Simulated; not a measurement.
An input for the program (SiO2 (R32)):

```yaml
crystal:
  lattice:
    - [3.9755720963, 2.29529762, 2.6165425814]
    - [-3.9755720963, 2.29529762, 2.6165425814]
    - [0.0, -4.59059524, 2.6165425814]
  atoms:
    - { symbol: Si, position: [0.7150947526, 0.2849052474, 0.5] }
    - { symbol: Si, position: [0.5, 0.7150947526, 0.2849052474] }
    - { symbol: Si, position: [0.2849052474, 0.5, 0.7150947526] }
    - { symbol: O, position: [0.3097447539, 0.6902552461, 0.5] }
    - { symbol: O, position: [0.5, 0.3097447539, 0.6902552461] }
    - { symbol: O, position: [0.6902552461, 0.5, 0.3097447539] }
    - { symbol: O, position: [0.0, 0.3350585944, 0.6649414056] }
    - { symbol: O, position: [0.6649414056, 0.0, 0.3350585944] }
    - { symbol: O, position: [0.3350585944, 0.6649414056, 0.0] }
kpoints:
  mp_grid: { grid: [4, 4, 4] }
  band_path:
    path:
      - [0.0, 0.0, 0.0]
      - [0.5, 0.0, 0.0]
      - [0.5, -0.5, 0.5]
      - [0.38325066, -0.61674934, 0.38325066]
      - [0.5, -0.5, 0.0]
      - [0.19162533, 0.19162533, 0.19162533]
    npoints: 1
hamiltonian:
  xc: hse06
  pseudopotentials: { kind: paw, paw: { folder: soft_1 } }
scf:
  occupations: { method: fixed }
  n_extra_bands: 7
output:
  eigenvalues: true
```

```sh
dft run input.yaml --threads 3 --pin off --max-ram 92160MiB --backend cuda --events-out ev --progress --plain --runs-dir out --devices 1 --max-vram 13GiB
```

**Question.** How long will it take on 1 × NVIDIA H100 80GB HBM3 (shared by 6 runs) with 3 threads of AMD EPYC 7R13 (Zen 3), shared host, and how much memory?

It took 23 s; on shared hardware allow 11 s to 45 s. Peak host memory was 1.3 GiB. The sizes that set the cost: 2799 plane waves a state, 13 irreducible k points and 14 SCF cycles.

Exact exchange couples every pair of k points and filled bands, so it costs far more than a semilocal run.

[Paths, hosts, dates, memory and timing lines, banners, echoed tables and standing remarks are left out of the program output.]

[Logs are printed without paths, hosts, clocks, repeated set-up lines and the standing remarks that a program may print on its own settings, such as how far it seeks lower states.]

[Runs of the session that timed out or met a known fault of the program may be left out.]

[Cells called generated may have been cut or substituted from an entry of the Crystallography Open Database or the Materials Project.]

[Hosts, paths, dates, database ids (printed as entryN), source tags and the programs' standing remarks are cut or masked in the printed files.]
